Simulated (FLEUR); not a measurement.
# Collinear magnetic orders of TbIn3 with FLEUR

Aim: find out whether TbIn3 carries moments, and which collinear order costs least.

Calculated with FLEUR MaX-R8.1; PBE with U = 6 eV on Tb f; all-electron FLAPW, Dirac cores, scalar-relativistic bands.

## 1. The structure

The structure is cubic, space group Pm-3m (No. 221). The conventional cell has a = 4.590 Å, b = 4.590 Å, c = 4.590 Å, α = 90.00°, β = 90.00°, γ = 90.00°. Nearest to Tb lie 12 In at 3.25 Å. In has 4 Tb at 3.25 Å and 8 In at 3.25 Å nearest. Farther neighbours are not listed.

As a file:

```
Tb In
1.0
     4.58960    0.00000    0.00000
     0.00000    4.58960    0.00000
     0.00000    0.00000    4.58960
Tb In
1 3
Direct
  0.00000 0.00000 0.00000
  0.00000 0.50000 0.50000
  0.50000 0.00000 0.50000
  0.50000 0.50000 0.00000
```

## 2. Start 1: ferro +

The parallel start is the test of whether parallel moments hold. A Hubbard U acts on the open shell, since semilocal functionals spread its electrons too much.

The file n_mmp_mat seeds the f occupations with whole cubic orbitals by Hund's first rule, so that the U acts from the first pass. inpgen writes inp.xml from crystal.txt; cutoffs, mixing, functional, smearing and local orbitals are then set in the file. The k list default-1 (kpts.xml, not shown) is a Γ-centred 10×10×10 mesh; where the ranks do not divide the number of points, some are split in two of half the weight.

The input, inp.xml:

```
<?xml version="1.0" encoding="UTF-8" standalone="no"?>
<fleurInput fleurInputVersion="0.39">
   <comment>
      TbIn3
   </comment>
   <calculationSetup>
      <cutoffs Kmax="3.6" Gmax="10.8" GmaxXC="10.8" numbands="0"/>
      <scfLoop itmax="120" minDistance="0.0001" maxIterBroyd="15" imix="Anderson" alpha="0.05" precondParam="0.0" spinf="2.0" sdNocoIR="T"/>
      <coreElectrons ctail="T" frcor="F" kcrel="0" coretail_lmax="0"/>
      <xcFunctional name="pbe" relativisticCorrections="F"/>
      <magnetism jspins="2"/>
      <soc l_soc="F" theta="0.0" phi="0.0" spav="F"/>
      <expertModes spex="0" secvar="F"/>
      <geometryOptimization l_f="F" forcealpha="1.0" forcemix="BFGS" epsdisp="0.00001" epsforce="0.00001"/>
      <ldaU l_linMix="F" mixParam="0.05" spinf="1.0"/>
   </calculationSetup>
   <cell>
      <bzIntegration valenceElectrons="58.0" mode="hist" fermiSmearingEnergy="0.0055124">
         <kPointListSelection listName="default-1"/>
         <xi:include xmlns:xi="http://www.w3.org/2001/XInclude" href="kpts.xml"> </xi:include>
      </bzIntegration>
      <xi:include xmlns:xi="http://www.w3.org/2001/XInclude" href="sym.xml"> </xi:include>
      <bulkLattice scale="1.0">
         <bravaisMatrix>
            <row-1>    8.6730870214641591     0.0000000000000000     0.0000000000000000</row-1>
            <row-2>    0.0000000000000000     8.6730870214641591     0.0000000000000000</row-2>
            <row-3>    0.0000000000000000     0.0000000000000000     8.6730870214641591</row-3>
         </bravaisMatrix>
      </bulkLattice>
   </cell>
   <atomSpecies>
      <species name="Terbium (T6.001" element="Tb" atomicNumber="65">
         <mtSphere radius="2.8" gridPoints="925" logIncrement="0.014"/>
         <atomicCutoffs lmax="10" lnonsphr="8"/>
         <electronConfig flipSpins="F">
            <coreConfig>(1s1/2) (2s1/2) (2p1/2) (2p3/2) (3s1/2) (3p1/2) (3p3/2) (4s1/2) (3d3/2) (3d5/2) (4p1/2) (4p3/2) (4d3/2) (4d5/2)</coreConfig>
            <valenceConfig>(5s1/2) (5p1/2) (5p3/2) (6s1/2) (4f5/2) (4f7/2)</valenceConfig>
            <stateOccupation state="(4f5/2)" spinUp="3.0" spinDown="0.8571428571429"/>
            <stateOccupation state="(4f7/2)" spinUp="4.0" spinDown="1.1428571428571"/>
         </electronConfig>
         <energyParameters s="6" p="6" d="5" f="4"/>
         <ldaU l="3" U="6.0" J="0.0" l_amf="F"/>
         <lo type="SCLO" l="0" n="5" eDeriv="0"/>
         <lo type="SCLO" l="1" n="5" eDeriv="0"/>
      </species>
      <species name="Indium (In)" element="In" atomicNumber="49">
         <mtSphere radius="2.8" gridPoints="925" logIncrement="0.014"/>
         <atomicCutoffs lmax="10" lnonsphr="8"/>
         <electronConfig flipSpins="F">
            <coreConfig>(1s1/2) (2s1/2) (2p1/2) (2p3/2) (3s1/2) (3p1/2) (3p3/2) (4s1/2) (3d3/2) (3d5/2) (4p1/2) (4p3/2)</coreConfig>
            <valenceConfig>(5s1/2) (4d3/2) (4d5/2) (5p1/2) (5p3/2)</valenceConfig>
            <stateOccupation state="(5p1/2)" spinUp="0.166667" spinDown="0.166667"/>
            <stateOccupation state="(5p3/2)" spinUp="0.333333" spinDown="0.333333"/>
         </electronConfig>
         <energyParameters s="5" p="5" d="5" f="4"/>
         <lo type="SCLO" l="2" n="4" eDeriv="0"/>
      </species>
   </atomSpecies>
   <atomGroups>
      <atomGroup species="Terbium (T6.001">
         <relPos label="                   1">.0000000000 .0000000000 .0000000000</relPos>
         <force calculate="T" relaxXYZ="TTT"/>
      </atomGroup>
      <atomGroup species="Indium (In)">
         <relPos label="                   2">.0000000000 1.000/2.000 1.000/2.000</relPos>
         <relPos label="                   3">1.000/2.000 .0000000000 1.000/2.000</relPos>
         <relPos label="                   4">1.000/2.000 1.000/2.000 .0000000000</relPos>
         <force calculate="T" relaxXYZ="TTT"/>
      </atomGroup>
   </atomGroups>
   <output dos="F" band="F" slice="F">
      <bandDOS minEnergy="-.5*Htr" maxEnergy="0.5*Htr" sigma="0.015" storeEVData="T"/>
      <plotting iplot="0" polar="F">
         <plot TwoD="T" vec1="  1.0  0.0  0.0" vec2="  0.0  1.0  0.0" vec3="  0.0  0.0  1.0" zero="  0.0  0.0  0.0" file="plot"/>
      </plotting>
      <moessbauerParams electricFieldGradient="F" isomerShift="F" coreHyperfine="F" valenceHyperfine="F"/>
   </output>
</fleurInput>
```

The input, crystal.txt:

```
TbIn3
&input film=F cartesian=F /
4.58960000000  0.00000000000  0.00000000000
0.00000000000  4.58960000000  0.00000000000
0.00000000000  0.00000000000  4.58960000000
1.8897261246
1.0 1.0 1.0

4
65 0.00000000000  0.00000000000  0.00000000000 : 6.001
49 0.00000000000  0.50000000000  0.50000000000
49 0.50000000000  0.00000000000  0.50000000000
49 0.50000000000  0.50000000000  0.00000000000

&kpt div1=10 div2=10 div3=10 gamma=T /
```

Launch:

```console
OMP_NUM_THREADS=1 inpgen -f crystal.txt > inpgen.log  # inp.xml is then edited as shown
OMP_NUM_THREADS=1 mpirun -n 8 fleur_MPI > fleur.log
```

Log:

```text
Welcome to FLEUR        (www.flapw.de)
      MaX-Release 8.1          (www.max-centre.eu)

 ========== k-point set info ==========
 Selected k-point list: default-1
 k-point list type: mesh
 10 x 10 x 10
 Number of k points: 56

 ------------Calculation Setup---------------------------
 Number of MPI-tasks      :            8
 Number of PE/node        :            8
 Number of OMP-threads    :            1
 k-points in parallel     :            8
 pe's per k-point         :            1
 No of k-point loops      :            7
 Eigenvalue solver        :       lapack
 Number of basis functions:          576
 Approximate size of matrices (H+S) per k-point:         0.005 GB
 --------------------------------------------------------
 Iteration:     1   Distance:      31.93995804 me/bohr^3
 Iteration:     2   Distance:      23.75509322 me/bohr^3
 Iteration:     3   Distance:      23.42812464 me/bohr^3
 Iteration:     4   Distance:      15.63971271 me/bohr^3
 Iteration:     5   Distance:      12.47188922 me/bohr^3
 Iteration:     6   Distance:       2.49263510 me/bohr^3
 Iteration:     7   Distance:       1.97750058 me/bohr^3
 Iteration:     8   Distance:       0.98538813 me/bohr^3
 Iteration:     9   Distance:       0.93543288 me/bohr^3
 Iteration:    10   Distance:       0.31324043 me/bohr^3
 Iteration:    11   Distance:       0.26800924 me/bohr^3
 Iteration:    12   Distance:       0.07401262 me/bohr^3
 Iteration:    13   Distance:       0.01887652 me/bohr^3
 Iteration:    14   Distance:       0.01205522 me/bohr^3
 Iteration:    15   Distance:       0.00210009 me/bohr^3
 Iteration:    16   Distance:       0.00174888 me/bohr^3
 Iteration:    17   Distance:       0.00121441 me/bohr^3
 Iteration:    18   Distance:       0.00028747 me/bohr^3
 Iteration:    19   Distance:       0.00009859 me/bohr^3

 ********************************************************************
 Run finished successfully
 Stop message:
   all done
 ********************************************************************

--- out.xml (last complete iteration) ---
<iteration numberForCurrentRun="   19" overallNumber="   19">
         [... left out ...]
         <bandgap value="0.0033334564" units="eV"/>
         <sumValenceSingleParticleEnergies value="-10.4404160626" units="Htr"/>
         <FermiEnergy value="0.3071673736" units="Htr"/>
         <valenceDensity>
            <mtCharges spin="1">
               <mtCharge atomType="1" total="11.6044398" s="1.0814745" p="2.9974900" d="0.5496520" f="6.9744972"/>
               <mtCharge atomType="2" total="5.9285493" s="0.5221762" p="0.4266456" d="4.9694575" f="0.0087521"/>
            </mtCharges>
            <mtCharges spin="2">
               <mtCharge atomType="1" total="5.5000448" s="1.0722217" p="2.9797366" d="0.4299695" f="1.0168088"/>
               <mtCharge atomType="2" total="5.9394163" s="0.5299496" p="0.4306691" d="4.9689653" f="0.0084215"/>
            </mtCharges>
            <spinDependentCharge spin="1" total="32.0592827" interstitial="2.6691952" mtSpheres="29.3900876"/>
            <spinDependentCharge spin="2" total="25.9407173" interstitial="2.6224237" mtSpheres="23.3182936"/>
            <totalCharge value="58.0000000000"/>
         </valenceDensity>
         [... left out ...]
         <allElectronCharges>
            <spinDependentCharge spin="1" total="109.0592827" interstitial="2.6709053" mtSpheres="106.3883774"/>
            <spinDependentCharge spin="2" total="102.9407172" interstitial="2.6241366" mtSpheres="100.3165807"/>
            <totalCharge value="211.9999999380"/>
         </allElectronCharges>
         <magneticMomentsInMTSpheres units="muBohr">
            <globalMagMoment atomType="1" vec="0.00000   0.00000   6.10440"/>
            <localMagMoment atomType="1" vec="0.00000   0.00000   6.10440"/>
            <globalMagMoment atomType="2" vec="0.00000   0.00000  -0.01087"/>
            <localMagMoment atomType="2" vec="0.00000   0.00000  -0.01087"/>
         </magneticMomentsInMTSpheres>
         <moessbauerParams unitsHFF="kG" unitsIS="e/bohr^3" unitsEFG="Htr/bohr^2">
         </moessbauerParams>
         <totalEnergy value="   -29369.0714653051" units="Htr">
            <sumOfEigenvalues value="   -17822.9861487896">
               <coreElectrons value="-17812.5457327271"/>
               <valenceElectrons value="-10.4404160626"/>
            </sumOfEigenvalues>
            <densityCoulombPotentialIntegral value="-48223.1762382894"/>
            <densityEffectivePotentialIntegral value="-49186.3379432272"/>
            <chargeDenXCDenIntegral value="-737.6635278544"/>
            <FockExchangeEnergyValence value="0.0000000000"/>
            <FockExchangeEnergyCore value="0.0000000000"/>
            <atomTypeDependentContributions atomType="1">
               <electronNucleiInteractionDifferentMTs value="14404.6927709596"/>
               <MadelungTerm value="-29.8325233819"/>
            </atomTypeDependentContributions>
            <atomTypeDependentContributions atomType="2">
               <electronNucleiInteractionDifferentMTs value="21397.1189274693"/>
               <MadelungTerm value="-52.4018796123"/>
            </atomTypeDependentContributions>
            <dftUCorrection value="-0.8744886796"/>
            <tkbTimesEntropy value="0.0045143575"/>
            <freeEnergy value="-29369.0759796626"/>
            <extrapolationTo0K value="-29369.0737224838"/>
         </totalEnergy>
         <ldaUDensityMatrix>
            <densityMatrixFor spin="1" atomType="1" uIndex="1" l="3" U="6.00000000" J="0.00000000">
               (+0.99648,+0.00000) (+0.00000,+0.00000) (+0.00000,+0.00000) (+0.00000,+0.00000) (-0.00007,+0.00000) (+0.00000,+0.00000) (+0.00000,+0.00000)
               (+0.00000,+0.00000) (+0.99604,+0.00000) (+0.00000,+0.00000) (+0.00000,+0.00000) (+0.00000,+0.00000) (+0.00053,+0.00000) (+0.00000,+0.00000)
               (+0.00000,+0.00000) (+0.00000,+0.00000) (+0.99652,+0.00000) (+0.00000,+0.00000) (+0.00000,+0.00000) (+0.00000,+0.00000) (-0.00007,+0.00000)
               (+0.00000,+0.00000) (+0.00000,+0.00000) (+0.00000,+0.00000) (+0.99642,+0.00000) (+0.00000,+0.00000) (+0.00000,+0.00000) (+0.00000,+0.00000)
               (-0.00007,+0.00000) (+0.00000,+0.00000) (+0.00000,+0.00000) (+0.00000,+0.00000) (+0.99652,+0.00000) (+0.00000,+0.00000) (+0.00000,+0.00000)
               (+0.00000,+0.00000) (+0.00053,+0.00000) (+0.00000,+0.00000) (+0.00000,+0.00000) (+0.00000,+0.00000) (+0.99604,+0.00000) (+0.00000,+0.00000)
               (+0.00000,+0.00000) (+0.00000,+0.00000) (-0.00007,+0.00000) (+0.00000,+0.00000) (+0.00000,+0.00000) (+0.00000,+0.00000) (+0.99648,+0.00000)
            </densityMatrixFor>
            <densityMatrixFor spin="2" atomType="1" uIndex="1" l="3" U="6.00000000" J="0.00000000">
               (+0.00406,+0.00000) (+0.00000,+0.00000) (+0.00000,+0.00000) (+0.00000,+0.00000) (-0.00069,+0.00000) (+0.00000,+0.00000) (+0.00000,+0.00000)
               (+0.00000,+0.00000) (+0.49816,+0.00000) (+0.00000,+0.00000) (+0.00000,+0.00000) (+0.00000,+0.00000) (-0.49321,+0.00000) (+0.00000,+0.00000)
               (+0.00000,+0.00000) (+0.00000,+0.00000) (+0.00442,+0.00000) (+0.00000,+0.00000) (+0.00000,+0.00000) (+0.00000,+0.00000) (-0.00069,+0.00000)
               (+0.00000,+0.00000) (+0.00000,+0.00000) (+0.00000,+0.00000) (+0.00353,+0.00000) (+0.00000,+0.00000) (+0.00000,+0.00000) (+0.00000,+0.00000)
               (-0.00069,+0.00000) (+0.00000,+0.00000) (+0.00000,+0.00000) (+0.00000,+0.00000) (+0.00442,+0.00000) (+0.00000,+0.00000) (+0.00000,+0.00000)
               (+0.00000,+0.00000) (-0.49321,+0.00000) (+0.00000,+0.00000) (+0.00000,+0.00000) (+0.00000,+0.00000) (+0.49816,+0.00000) (+0.00000,+0.00000)
               (+0.00000,+0.00000) (+0.00000,+0.00000) (-0.00069,+0.00000) (+0.00000,+0.00000) (+0.00000,+0.00000) (+0.00000,+0.00000) (+0.00406,+0.00000)
            </densityMatrixFor>
         </ldaUDensityMatrix>
         <ldaUDensityMatrixConvergence>
            <distance spin="1" distance="0.000000"/>
            <distance spin="2" distance="0.000000"/>
         </ldaUDensityMatrixConvergence>
         <densityConvergence units="me/bohr^3">
            <chargeDensity spin="1" distance="0.0000819180"/>
            <chargeDensity spin="2" distance="0.0000477639"/>
            <overallChargeDensity distance="0.0000985907"/>
            <spinDensity distance="0.0000909053"/>
         </densityConvergence>
      </iteration>
```

Run time: 55 s. Hardware: 8 MPI ranks of Arm Neoverse V1, shared host; peak memory 0.53 GiB.

Spin moment in the muffin-tin sphere by atom:

```
atom  spin moment in the muffin-tin sphere (μB)
 Tb1                                       6.10
 In2                                      -0.01
 In3                                      -0.01
 In4                                      -0.01
```

This step gave:

```
free energy                                                       : -799173.2702 eV
program's band gap on this mesh (in a metal only a level spacing) : 0.003333 eV
magnetization                                                     : 6.119 μB
final state                                                       : ferromagnetic
```

After 19 cycles the largest moment stands at 6.10 μB.

(Continued in part 2 of 4.)

[Logs and program files are shortened in this print: banners, set-up blocks, solver, clock and traceback lines can be left out without a mark of their own.]

[Logs are printed without paths, hosts, clocks, repeated set-up lines and the standing remarks that a program may print on its own settings, such as how far it seeks lower states.]

[Hosts, paths, dates, database ids (printed as entryN), source tags and the programs' standing remarks are cut or masked in the printed files.]

[Where a cell is said to come from a database of computed structures, the database is the Materials Project.]
